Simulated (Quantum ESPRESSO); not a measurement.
# NiS: parallel and opposed starts, part 3 of 3

Aim: find out which collinear order of NiS costs least.

Quantum ESPRESSO 7.5; PBE with U = 6 eV on Ni d (ortho-atomic projectors); plane waves with GBRV 1.5 PBE potentials, no spin-orbit coupling.

So far, largest spin moment in the atom's sphere (μB): step 3 (start 2: antiferro q=(0,0,1/2) +−+−) 1.45; step 4 (another magnetic order, start moments [2.0, -2.0, 0.0, 0.0] μB …) 1.39; step 5 (another cell shape, k-mesh 8×4×4) 1.43.

### Step 6. Start 5: antiferro q=(0,1/2,0) +−−+

This order needs a doubled cell of 8 atoms.

Input file pw.in:

```
&CONTROL
  calculation = 'scf'
  prefix = 'pwscf'
  outdir = './tmp'
  pseudo_dir = './pseudo'
  disk_io = 'nowf'
/
&SYSTEM
  ibrav = 0
  celldm(1) = 8
  nat = 8
  ntyp = 3
  ecutwfc = 40
  ecutrho = 280
  nbnd = 61
  occupations = 'smearing'
  smearing = 'fd'
  degauss = 0.00367493
  nspin = 2
  starting_magnetization(1) = 0.1111
  starting_magnetization(2) = -0.1111
  starting_magnetization(3) = 0
/
&ELECTRONS
  conv_thr = 1.6d-08
  electron_maxstep = 150
  mixing_beta = 0.3
/
ATOMIC_SPECIES
Ni1    58.6934 ni_pbe_v1.4.uspp.F.UPF
Ni2    58.6934 ni_pbe_v1.4.uspp.F.UPF
S      32.0600 s_pbe_v1.4.uspp.F.UPF
CELL_PARAMETERS alat
   0.8102200759333    0.0000000000000    0.0000000000000
  -0.8102200759333    1.4033423368379    0.0000000000000
   0.0000000000000    0.0000000000000    1.2613921881877
ATOMIC_POSITIONS crystal
Ni1     0.0000000000    0.0000000000    0.0000000000
Ni2     0.0000000000    0.5000000000    0.0000000000
Ni2     0.0000000000    0.0000000000    0.5000000000
Ni1     0.0000000000    0.5000000000    0.5000000000
S       0.3333333333    0.3333333334    0.2500000000
S       0.3333333333    0.8333333333    0.2500000000
S       0.6666666667    0.1666666666    0.7500000000
S       0.6666666667    0.6666666666    0.7500000000
K_POINTS automatic
8 4 4 0 0 0
HUBBARD {ortho-atomic}
U Ni1-3d 6.0000
U Ni2-3d 6.0000
```

The run is started by

```
$ OMP_NUM_THREADS=1 mpirun -n 4 pw.x -nk 4 -in pw.in > pw.out
```

What it wrote:

```text
     [... lines left out ...]
Program PWSCF v.7.5 starts
     [... lines left out ...]
     number of atoms/cell      =            8
     [... lines left out ...]
     number of electrons       =        96.00
     number of Kohn-Sham states=           61
     kinetic-energy cutoff     =      40.0000  Ry
     charge density cutoff     =     280.0000  Ry
     scf convergence threshold =      1.6E-08
     [... lines left out ...]
      8 Sym. Ops., with inversion, found ( 4 have fractional translation)
     [... lines left out ...]
     number of k points=    39  Fermi-Dirac smearing, width (Ry)=  0.0037
     [... lines left out ...]
     iteration # 26     ecut=    40.00 Ry     beta= 0.30
     [... lines left out ...]
     Magnetic moment per site  (integrated on atomic sphere of radius R)
     atom   1 (R=0.233)  charge= 16.3354  magn=  1.4699
     atom   2 (R=0.233)  charge= 16.3354  magn= -1.4699
     atom   3 (R=0.233)  charge= 16.3354  magn= -1.4699
     atom   4 (R=0.233)  charge= 16.3354  magn=  1.4699
     atom   5 (R=0.233)  charge=  4.1557  magn= -0.0000
     atom   6 (R=0.233)  charge=  4.1557  magn= -0.0000
     atom   7 (R=0.233)  charge=  4.1557  magn= -0.0000
     atom   8 (R=0.233)  charge=  4.1557  magn= -0.0000
     [... lines left out ...]
     Tr[ns(  1)] (up, down, total) =   4.93363  3.48030  8.41393
     [... lines left out ...]
     Tr[ns(  2)] (up, down, total) =   3.48032  4.93363  8.41395
     [... lines left out ...]
     Tr[ns(  3)] (up, down, total) =   3.48032  4.93363  8.41395
     [... lines left out ...]
     Tr[ns(  4)] (up, down, total) =   4.93363  3.48030  8.41393
     [... lines left out ...]
     the Fermi energy is    12.9375 ev
!    total energy              =   -1468.96528944 Ry
     estimated scf accuracy    <       0.00000001 Ry
     smearing contrib. (-TS)   =      -0.00000046 Ry
     [... lines left out ...]
     total magnetization       =     0.00 Bohr mag/cell
     absolute magnetization    =     6.51 Bohr mag/cell
     convergence has been achieved in  26 iterations
```

Elapsed: 3.7 min, on 4 MPI ranks of Arm Neoverse V2, shared host; peak memory 0.89 GiB; 15 min of CPU time.

This step gave:

```
smearing term TS       : 6.22e-6 eV
magnetization          : 0 μB
absolute magnetization : 6.508 μB
final state            : antiferromagnetic
largest moment         : 1.470 μB
```

### Step 7. Run 6, typed as no spin polarisation

Input file pw.in:

```
&CONTROL
  calculation = 'scf'
  prefix = 'pwscf'
  outdir = './tmp'
  pseudo_dir = './pseudo'
  disk_io = 'nowf'
/
&SYSTEM
  ibrav = 0
  celldm(1) = 8
  nat = 4
  ntyp = 2
  ecutwfc = 40
  ecutrho = 280
  nbnd = 33
  occupations = 'smearing'
  smearing = 'fd'
  degauss = 0.00367493
/
&ELECTRONS
  conv_thr = 8d-09
  electron_maxstep = 150
  mixing_beta = 0.3
/
ATOMIC_SPECIES
Ni     58.6934 ni_pbe_v1.4.uspp.F.UPF
S      32.0600 s_pbe_v1.4.uspp.F.UPF
CELL_PARAMETERS alat
   0.8102200759333    0.0000000000000    0.0000000000000
  -0.4051100379666    0.7016711684190    0.0000000000000
   0.0000000000000    0.0000000000000    1.2613921881877
ATOMIC_POSITIONS crystal
Ni      0.0000000000    0.0000000000    0.0000000000
Ni      0.0000000000    0.0000000000    0.5000000000
S       0.3333333333    0.6666666667    0.2500000000
S       0.6666666667    0.3333333333    0.7500000000
K_POINTS automatic
8 8 4 0 0 0
HUBBARD {ortho-atomic}
U Ni-3d 6.0000
```

What it wrote:

```text
     [... lines left out ...]
Program PWSCF v.7.5 starts
     [... lines left out ...]
     number of atoms/cell      =            4
     [... lines left out ...]
     number of electrons       =        48.00
     number of Kohn-Sham states=           33
     kinetic-energy cutoff     =      40.0000  Ry
     charge density cutoff     =     280.0000  Ry
     scf convergence threshold =      8.0E-09
     [... lines left out ...]
     24 Sym. Ops., with inversion, found (12 have fractional translation)
     [... lines left out ...]
     number of k points=    30  Fermi-Dirac smearing, width (Ry)=  0.0037
     [... lines left out ...]
     iteration # 17     ecut=    40.00 Ry     beta= 0.30
     [... lines left out ...]
     Tr[ns(  1)] =   8.79342
     [... lines left out ...]
     Tr[ns(  2)] =   8.79342
     [... lines left out ...]
     the Fermi energy is    12.4621 ev
!    total energy              =    -734.38602853 Ry
     estimated scf accuracy    <          5.0E-09 Ry
     smearing contrib. (-TS)   =      -0.00151233 Ry
     [... lines left out ...]
     convergence has been achieved in  17 iterations
```

The job ended after 14 s (4 MPI ranks; peak memory 0.39 GiB; 55 s of CPU time).

Numbers from this step:

- smearing term TS: 0.02058 eV
- final state: non-magnetic (no spin polarisation)

### Step 8. The states side by side

An order is kept where moments of 0.15 μB or more survive with the typed signs; meshes match where a doubled cell samples the same k points as the first cell.

Orders:

```csv
start,final state,typed order kept,energy over the lowest (meV a seeded atom),largest site moment (μB),net moment (μB a cell of the first run),mesh matched,CPU time (s)
ferro ++,non-magnetic,no,767.4,0,0,yes,250.7
"antiferro q=(0,0,1/2) +-+-",antiferromagnetic,yes,94.7,1.449,0,yes,385.1
antiferro +-,antiferromagnetic,yes,0,1.386,0,yes,156.1
"antiferro q=(0,1/2,0) +-+-",antiferromagnetic,yes,120.3,1.428,0,yes,858.6
"antiferro q=(0,1/2,0) +--+",antiferromagnetic,yes,110.1,1.47,0,yes,882.3
no spin polarisation,non-magnetic,-,767.4,0,0,yes,55.43
```

### Step 9. Occupations of the corrected shells in the lowest state

Occupations of the Hubbard shells:

```csv
block,type,shell,spin,electrons,occupation numbers
1,Ni1,3d,up,4.923,0.982 0.984 0.984 0.987 0.987
1,Ni1,3d,down,3.533,0.298 0.298 0.972 0.982 0.982
2,Ni2,3d,up,3.533,0.299 0.299 0.972 0.982 0.982
2,Ni2,3d,down,4.923,0.982 0.984 0.984 0.987 0.987
```

### Step 10. Outcome

```json
{"lowest state found": "antiferromagnetic (from antiferro +-)", "largest site moment": "1.39 μB", "next state with moments": "antiferromagnetic, 94.7 meV a seeded atom higher", "state without moments (under the same U)": "767 meV a seeded atom higher"}
```

In words: Under a U the spinless run pays the Hubbard penalty of a partly filled shell, so its energy overstates what forming the moments gains. 1 start lost its moments. Only these 6 starts were compared; other wavevectors, canted and longer-period orders were not. In another run degenerate orbitals of a corrected shell are partly filled, so under the U its energy may be too high.

[Logs and program files are shortened in this print: banners, set-up blocks, solver, clock and traceback lines can be left out without a mark of their own.]

[Logs are printed without paths, hosts, clocks, repeated set-up lines and the standing remarks that a program may print on its own settings, such as how far it seeks lower states.]

[Hosts, paths, dates, database ids (printed as entryN), source tags and the programs' standing remarks are cut or masked in the printed files.]

[Where a cell is said to come from a database of computed structures, the database is the Materials Project.]
